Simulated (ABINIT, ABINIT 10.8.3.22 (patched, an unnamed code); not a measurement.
**RbCl (Pm-3m): G0W0 on several meshes in ABINIT**

Aim: the GW shift of RbCl (Pm-3m) against the k mesh.

Method: LDA and many-body steps on it, plane waves, in ABINIT 10.8.3.22 (patched build).

### Step 1. Set-up

The structure is cubic, space group Pm-3m (No. 221). The conventional cell has a = 3.936 Å, b = 3.936 Å, c = 3.936 Å, α = 90.00°, β = 90.00°, γ = 90.00°. Nearest to Rb lie 8 Cl at 3.41 Å. Nearest to Cl lie 8 Rb at 3.41 Å. Farther neighbours and most contacts between anions are not listed.

The cell and positions are those that the Materials Project relaxed with its own functionals (PBE, PBE+U or r2SCAN), kept fixed. This is not the form that RbCl usually takes at ambient conditions.

### Step 2. Empty states on the mesh, 2×2×2 mesh, 117 bands

This step: ABINIT 10.8.3.22 (patched build); DFT, LDA, plane waves, norm-conserving pseudopotentials.

The sums over transitions need many empty states on a uniform mesh; this step solves for them.

run.abi reads:

```
acell 3*1.0 Angstrom
rprim 
  3.935970510000 0.000000000000 0.000000000000
  0.000000000000 3.935970510000 0.000000000000
  0.000000000000 0.000000000000 3.935970510000
ntypat 2
znucl 37 17
natom 2
typat 1 2
xred 
  0.000000000000 0.000000000000 0.000000000000
  0.500000000000 0.500000000000 0.500000000000
pp_dirpath "pseudos"
pseudos "Rb.upf, Cl.upf"
ecut 24
ngkpt 2 2 2
nshiftk 1
shiftk 0 0 0
kptopt 1
chksymbreak 0
iscf -2
irdden 1
istwfk *1
nband 117
nbdbuf 10
tolwfr 1e-09
nstep 60
prtvol 0
indata_prefix "in"
outdata_prefix "out"
tmpdata_prefix "tmp"
```

Launch:

```
> abinit run.abi > log
```

Numbers of over 12 decimals in the logs are rounded to 6 here.

The log of the run:

```text
.Version 10.8.3.22 of ABINIT. v10.8.2 released Aug 2026.

 Symmetries : space group Pm -3 m (#221); Bravais cP (primitive cubic)
[... echo of the input left out ...]
== DATASET  1 ==================================================================
-   mpi_nproc: 1, omp_nthreads: -1 (-1 if OMP is not activated)

--- !DatasetInfo
iteration_state: {dtset: 1, }
dimensions: {natom: 2, nkpt: 4, mband: 117, nsppol: 1, nspinor: 1, nspden: 1, mpw: 2360, }
cutoff_energies: {ecut:  24.0, pawecutdg:  -1.0, }
[...]
2.58482    2.58813    2.58813    2.58813    2.60699    2.73625    2.76752    2.76752
   2.81439    2.81439    2.81439    2.86592    2.91729    2.91729    2.91729    2.97839
   2.97848    2.97964    2.99524    2.99768    2.99924
 prteigrs : prtvol=0 or 1, do not print more k-points.

== END DATASET(S) ==============================================================
================================================================================

 -outvars: echo values of variables after computation  --------
            nband         117
             nkpt           4
          spgroup         221
 [... the other variables as echoed above ...]

 Calculation completed.
```

It took 49 s on 1 MPI rank of Arm Neoverse N1, shared host; peak memory 0.07 GiB.

Numbers from this step:

| Item | Value |
| --- | --- |
| gap | 4.523 eV |
| k of the valence top | 0.5, 0.5, 0 |
| k of the conduction bottom | 0, 0, 0 |
| least direct gap | 4.620 eV |
| k points computed | 4 |
| lowest point of the top converged band, above the valence top | 73.7614 eV |

On this mesh the gap is 4.523 eV.

The density comes from a self-consistent run that is not shown.

### Step 3. Screening, 2×2×2 mesh, 48 bands, screening to 114.3 eV

The RPA dielectric matrix is built and inverted for each q.

This step: RPA screening on LDA, plane waves, norm-conserving pseudopotentials.

run.abi, as its differences from that of step 2:

```diff
@@ -20,10 +20,11 @@
 chksymbreak 0
-iscf -2
-irdden 1
 istwfk *1
-nband 117
-nbdbuf 10
-tolwfr 1e-09
-nstep 60
-prtvol 0
+occopt 1
+irdwfk 1
+optdriver 3
+nband 48
+ecuteps 4.2
+inclvkb 2
+awtr 1
+symchi 1
 indata_prefix "in"
```

Launch:

```
> abinit run.abi > log
```

The log of the run:

```text
.Version 10.8.3.22 of ABINIT. v10.8.2 released Aug 2026.

 Symmetries : space group Pm -3 m (#221); Bravais cP (primitive cubic)
[... echo of the input left out ...]
== DATASET  1 ==================================================================
-   mpi_nproc: 1, omp_nthreads: -1 (-1 if OMP is not activated)

--- !DatasetInfo
iteration_state: {dtset: 1, }
dimensions: {natom: 2, nkpt: 4, mband: 48, nsppol: 1, nspinor: 1, nspden: 1, mpw: 2360, }
cutoff_energies: {ecut:  24.0, pawecutdg:  -1.0, }
electrons: {nelect:   1.60000000E+01, charge:   0.00000000E+00, occopt:   1.00000000E+00, tsmear:   1.00000000E-02, }

 SCREENING: Calculation of the susceptibility and dielectric matrices

 Based on a program developped by R.W. Godby, V. Olevano, G. Onida, and L. Reining.
 Incorporated in ABINIT by V. Olevano, G.-M. Rignanese, and M. Torrent.
.Using double precision arithmetic ; gwpc =  8

[... cell and pseudopotentials left out ...]
--------------------------------------------------------------------------------

 ==== K-mesh for the wavefunctions ====
 Number of points in the irreducible wedge :     4
[... list of points left out ...]
 Together with 48 symmetry operations and time-reversal symmetry
 yields     8 points in the full Brillouin Zone.

 ==== Q-mesh for the screening function ====
 Number of points in the irreducible wedge :     4
[... list of points left out ...]
 Together with 48 symmetry operations and time-reversal symmetry
 yields     8 points in the full Brillouin Zone.

 setmesh: FFT mesh size selected  =    24x   24x   24
          total number of points  =        13824

 vcoul_init : cutoff-mode = AUXILIARY_FUNCTION
 q-points for optical limit:   1
     1)      0.000010    0.000020    0.000030

- screening: taking advantage of time-reversal symmetry
- Maximum band index for partially occupied states nbvw = 8
- Remaining bands to be divided among processors   nbcw = 40
- Number of bands treated by each node ~40

 Number of electrons calculated from density =   16.0000; Expected =   16.0000
 average of density, n =  0.038884
 r_s =    1.8311
 omega_plasma =   19.0213 [eV]

 calculating chi0 at frequencies [eV] :
  1    0.000000E+00    0.000000E+00
  2    0.000000E+00    1.902127E+01

--------------------------------------------------------------------------------
  q-point number  1        q = ( 0.000000, 0.000000, 0.000000) [r.l.u.]
--------------------------------------------------------------------------------
[... chi0 elements left out ...]
 For q-point:  0.000010 0.000020 0.000030
  dielectric constant =   3.0911
  dielectric constant without local fields =   3.5811

  Average fulfillment of the sum rule on Im[epsilon] for q-point    1 :     59.97  [%]
[... wings left out ...]
  q-point number  2        q = ( 0.500000, 0.000000, 0.000000) [r.l.u.]
--------------------------------------------------------------------------------
[... chi0 elements left out ...]
  Average fulfillment of the sum rule on Im[epsilon] for q-point    2 :     71.74  [%]

 [... 2 further q-points ...]
```

The job ended after 6.9 s (1 MPI rank; peak memory 0.11 GiB).

This step gave:

```yaml
eps_infinity_with_local_fields_on_this_mesh_along_the_program_s_q_direction: 3.091
the_same_without_local_fields: 3.581
plasma_frequency: 19.02 eV
plane_waves_in_the_screening_matrix: 171
```

Local fields lower ε∞ by 14 %. On a Γ-centred mesh this coarse the value itself is usually too large, while a short band sum pulls it down.

### Step 4. 2×2×2

The self-energy is evaluated for the states that the input lists, and the levels follow from it, in one-shot runs by the linearised quasiparticle equation.

This step: G0W0 on LDA, plane waves, norm-conserving pseudopotentials.

run.abi, as its differences from that of step 3:

```diff
@@ -23,8 +23,17 @@
 irdwfk 1
-optdriver 3
+optdriver 4
 nband 48
+gwcalctyp 0
+ecutsigx 24
+symsigma 1
+nkptgw 2
+kptgw 
+  0.5000000000 0.5000000000 0.0000000000
+  0.0000000000 0.0000000000 0.0000000000
+bdgw 
+  6 10
+  6 11
 ecuteps 4.2
-inclvkb 2
-awtr 1
-symchi 1
+irdscr 1
+ppmodel 1
 indata_prefix "in"
```

Launch:

```
> abinit run.abi > log
```

The log of the run:

```text
.Version 10.8.3.22 of ABINIT. v10.8.2 released Aug 2026.

 Symmetries : space group Pm -3 m (#221); Bravais cP (primitive cubic)
[... echo of the input left out ...]
== DATASET  1 ==================================================================
-   mpi_nproc: 1, omp_nthreads: -1 (-1 if OMP is not activated)

--- !DatasetInfo
iteration_state: {dtset: 1, }
dimensions: {natom: 2, nkpt: 4, mband: 48, nsppol: 1, nspinor: 1, nspden: 1, mpw: 2360, }
cutoff_energies: {ecut:  24.0, pawecutdg:  -1.0, }
electrons: {nelect:   1.60000000E+01, charge:   0.00000000E+00, occopt:   1.00000000E+00, tsmear:   1.00000000E-02, }

 SIGMA: Calculation of the GW corrections

 Based on a program developped by R.W. Godby, V. Olevano, G. Onida, and L. Reining.
 Incorporated in ABINIT by V. Olevano, G.-M. Rignanese, and M. Torrent.
.Using double precision arithmetic ; gwpc =  8

[... cell and pseudopotentials left out ...]
--------------------------------------------------------------------------------

 ==== K-mesh for the wavefunctions ====
 Number of points in the irreducible wedge :     4
[... list of points left out ...]
 Together with 48 symmetry operations and time-reversal symmetry
 yields     8 points in the full Brillouin Zone.

 ==== Q-mesh for screening function ====
 Number of points in the irreducible wedge :     4
[... list of points left out ...]
 Together with 48 symmetry operations and time-reversal symmetry
 yields     8 points in the full Brillouin Zone.

 vcoul_init : cutoff-mode = AUXILIARY_FUNCTION
 q-points for optical limit:   1
     1)      0.000010    0.000020    0.000030
 setmesh: FFT mesh size selected  =    36x   36x   36
          total number of points  =        46656

 Number of electrons calculated from density =   16.0000; Expected =   16.0000
 average of density, n =  0.038884
 r_s =    1.8311
 omega_plasma =   19.0213 [eV]

 === KS Band Gaps ===
  >>>> For spin  1
   Minimum direct gap =   4.6201 [eV], located at k-point      :   0.0000  0.0000  0.0000
   Fundamental gap    =   4.5235 [eV], Top of valence bands at :   0.5000  0.5000  0.0000
                                       Bottom of conduction at :   0.0000  0.0000  0.0000
 SIGMA fundamental parameters:
 PLASMON POLE MODEL  1
 number of plane-waves for SigmaX                 2325
 number of plane-waves for SigmaC and W            171
 number of plane-waves for wavefunctions          2325
 number of bands                                    48
 number of independent spin polarizations            1
 number of spinorial components                      1
 number of k-points in IBZ                           4
 number of q-points in IBZ                           4
 number of symmetry operations                      48
 number of k-points in BZ                            8
 number of q-points in BZ                            8
 number of frequencies for dSigma/dE                 9
 frequency step for dSigma/dE [eV]                0.25
 number of omega for Sigma on real axis              0
 max omega for Sigma on real axis  [eV]           0.00
 zcut for avoiding poles [eV]                     0.10

 EPSILON^-1 parameters (SCR file):
 dimension of the eps^-1 matrix on file            171
 dimension of the eps^-1 matrix used               171
 number of plane-waves for wavefunctions          2325
 number of bands                                    48
 number of q-points in IBZ                           4
 number of frequencies                               2
 number of real frequencies                          1
 number of imag frequencies                          1

 matrix elements of self-energy operator (all in [eV])

 Perturbative Calculation

--- !SelfEnergy_ee
iteration_state: {dtset: 1, }
kpoint     : [   0.500,    0.500,    0.000, ]
spin       : 1
KS_gap     :    5.838
QP_gap     :    8.731
Delta_QP_KS:    2.894
data: !SigmaeeData |
     Band     E0 <VxcDFT>   SigX SigC(E0)      Z dSigC/dE  Sig(E)    E-E0       E
        6  -1.325 -13.412 -17.767   2.680   0.802  -0.247 -14.754  -1.343  -2.668
        7  -1.325 -13.412 -17.767   2.680   0.802  -0.247 -14.754  -1.343  -2.668
        8  -0.461 -14.135 -18.527   2.754   0.801  -0.248 -15.448  -1.312  -1.773
        9   5.377  -8.187  -3.322  -3.022   0.858  -0.165  -6.605   1.581   6.958
       10   6.177  -8.822  -3.834  -2.992   0.857  -0.167  -7.112   1.710   7.888

--- !SelfEnergy_ee
iteration_state: {dtset: 1, }
kpoint     : [   0.000,    0.000,    0.000, ]
spin       : 1
KS_gap     :    4.620
QP_gap     :    7.369
Delta_QP_KS:    2.749
data: !SigmaeeData |
     Band     E0 <VxcDFT>   SigX SigC(E0)      Z dSigC/dE  Sig(E)    E-E0       E
        6  -0.557 -14.071 -18.435   2.730   0.802  -0.247 -15.381  -1.309  -1.867
        7  -0.557 -14.071 -18.435   2.730   0.802  -0.247 -15.381  -1.309  -1.867
        8  -0.557 -14.071 -18.435   2.730   0.802  -0.247 -15.381  -1.309  -1.867
        9   4.063  -8.425  -3.597  -3.147   0.856  -0.169  -6.986   1.439   5.502
       10   5.467  -8.181  -3.334  -2.949   0.859  -0.165  -6.552   1.630   7.097
       11   5.467  -8.181  -3.334  -2.949   0.859  -0.165  -6.552   1.630   7.097

== END DATASET(S) ==============================================================
================================================================================

 -outvars: echo values of variables after computation  --------
           etotal      0.0000000000E+00
            nband          48
             nkpt           4
          spgroup         221
 [... the other variables as echoed above ...]

 Calculation completed.
```

It took 9.7 s on 1 MPI rank; peak memory 0.12 GiB.

Numbers from this step:

```
G0W0 gap on the points computed              : 7.275 eV
starting gap on the mesh                     : 4.523 eV
k of the valence top                         : 0.5, 0.5, 0
k of the conduction bottom                   : 0, 0, 0
Z at the valence top                         : 0.801
Z at the conduction bottom                   : 0.856
least direct G0W0 gap on the computed points : 7.369 eV
```

The gap on the mesh goes from 4.52 eV to 7.27 eV, a correction of +2.75 eV.

### Step 5. Empty states on the mesh, 4×4×4 mesh, 52 bands

This step: DFT, LDA, plane waves, norm-conserving pseudopotentials.

run.abi, as its differences from that of step 4:

```diff
@@ -15,3 +15,3 @@
 ecut 24
-ngkpt 2 2 2
+ngkpt 4 4 4
 nshiftk 1
@@ -20,20 +20,10 @@
 chksymbreak 0
+iscf -2
+irdden 1
 istwfk *1
-occopt 1
-irdwfk 1
-optdriver 4
-nband 48
-gwcalctyp 0
-ecutsigx 24
-symsigma 1
-nkptgw 2
-kptgw 
-  0.5000000000 0.5000000000 0.0000000000
-  0.0000000000 0.0000000000 0.0000000000
-bdgw 
-  6 10
-  6 11
-ecuteps 4.2
-irdscr 1
-ppmodel 1
+nband 52
+nbdbuf 4
+tolwfr 1e-09
+nstep 60
+prtvol 0
 indata_prefix "in"
```

Launch:

```
> abinit run.abi > log
```

The log of the run:

```text
.Version 10.8.3.22 of ABINIT. v10.8.2 released Aug 2026.

 Symmetries : space group Pm -3 m (#221); Bravais cP (primitive cubic)
[... echo of the input left out ...]
== DATASET  1 ==================================================================
-   mpi_nproc: 1, omp_nthreads: -1 (-1 if OMP is not activated)

--- !DatasetInfo
iteration_state: {dtset: 1, }
dimensions: {natom: 2, nkpt: 10, mband: 52, nsppol: 1, nspinor: 1, nspden: 1, mpw: 2360, }
cutoff_energies: {ecut:  24.0, pawecutdg:  -1.0, }
[...]
1.03566    1.03566    1.22893    1.22893    1.22893    1.23643    1.26632    1.26632
   1.26632    1.32931    1.32931    1.32931    1.45226    1.45226    1.45226    1.48579
   1.48579    1.48579    1.49847    1.58266
 prteigrs : prtvol=0 or 1, do not print more k-points.

== END DATASET(S) ==============================================================
================================================================================

 -outvars: echo values of variables after computation  --------
            nband          52
             nkpt          10
          spgroup         221
 [... the other variables as echoed above ...]

 Calculation completed.
```

Wall time 44 s (1 MPI rank); peak memory 0.07 GiB.

This step gave:

* gap: 4.523 eV
* k of the valence top: 0.5, 0.5, 0
* k of the conduction bottom: 0, 0, 0
* least direct gap: 4.620 eV
* k points computed: 10
* lowest point of the top converged band, above the valence top: 38.05 eV

On this mesh the gap is 4.523 eV.

(Continued in part 2 of 2.)

[Paths, hosts, dates, memory and timing lines, banners, echoed tables and standing remarks are left out of the program output.]

[Logs are printed without paths, hosts, clocks, repeated set-up lines and the standing remarks that a program may print on its own settings, such as how far it seeks lower states.]

[Runs of the session that timed out or met a known fault of the program may be left out.]

[Hosts, paths, dates, database ids (printed as entryN), source tags and the programs' standing remarks are cut or masked in the printed files.]

[G0W0 gaps are taken among the corrected bands and points alone; a level outside them can change the order at an edge.]

[Where the unnamed code stands beside ABINIT at settings called matched, ABINIT's density can come from a denser mesh and the files from another edition; pairs whose starting gaps differed by over 0.03 eV were left out, so agreement reads better than it is.]
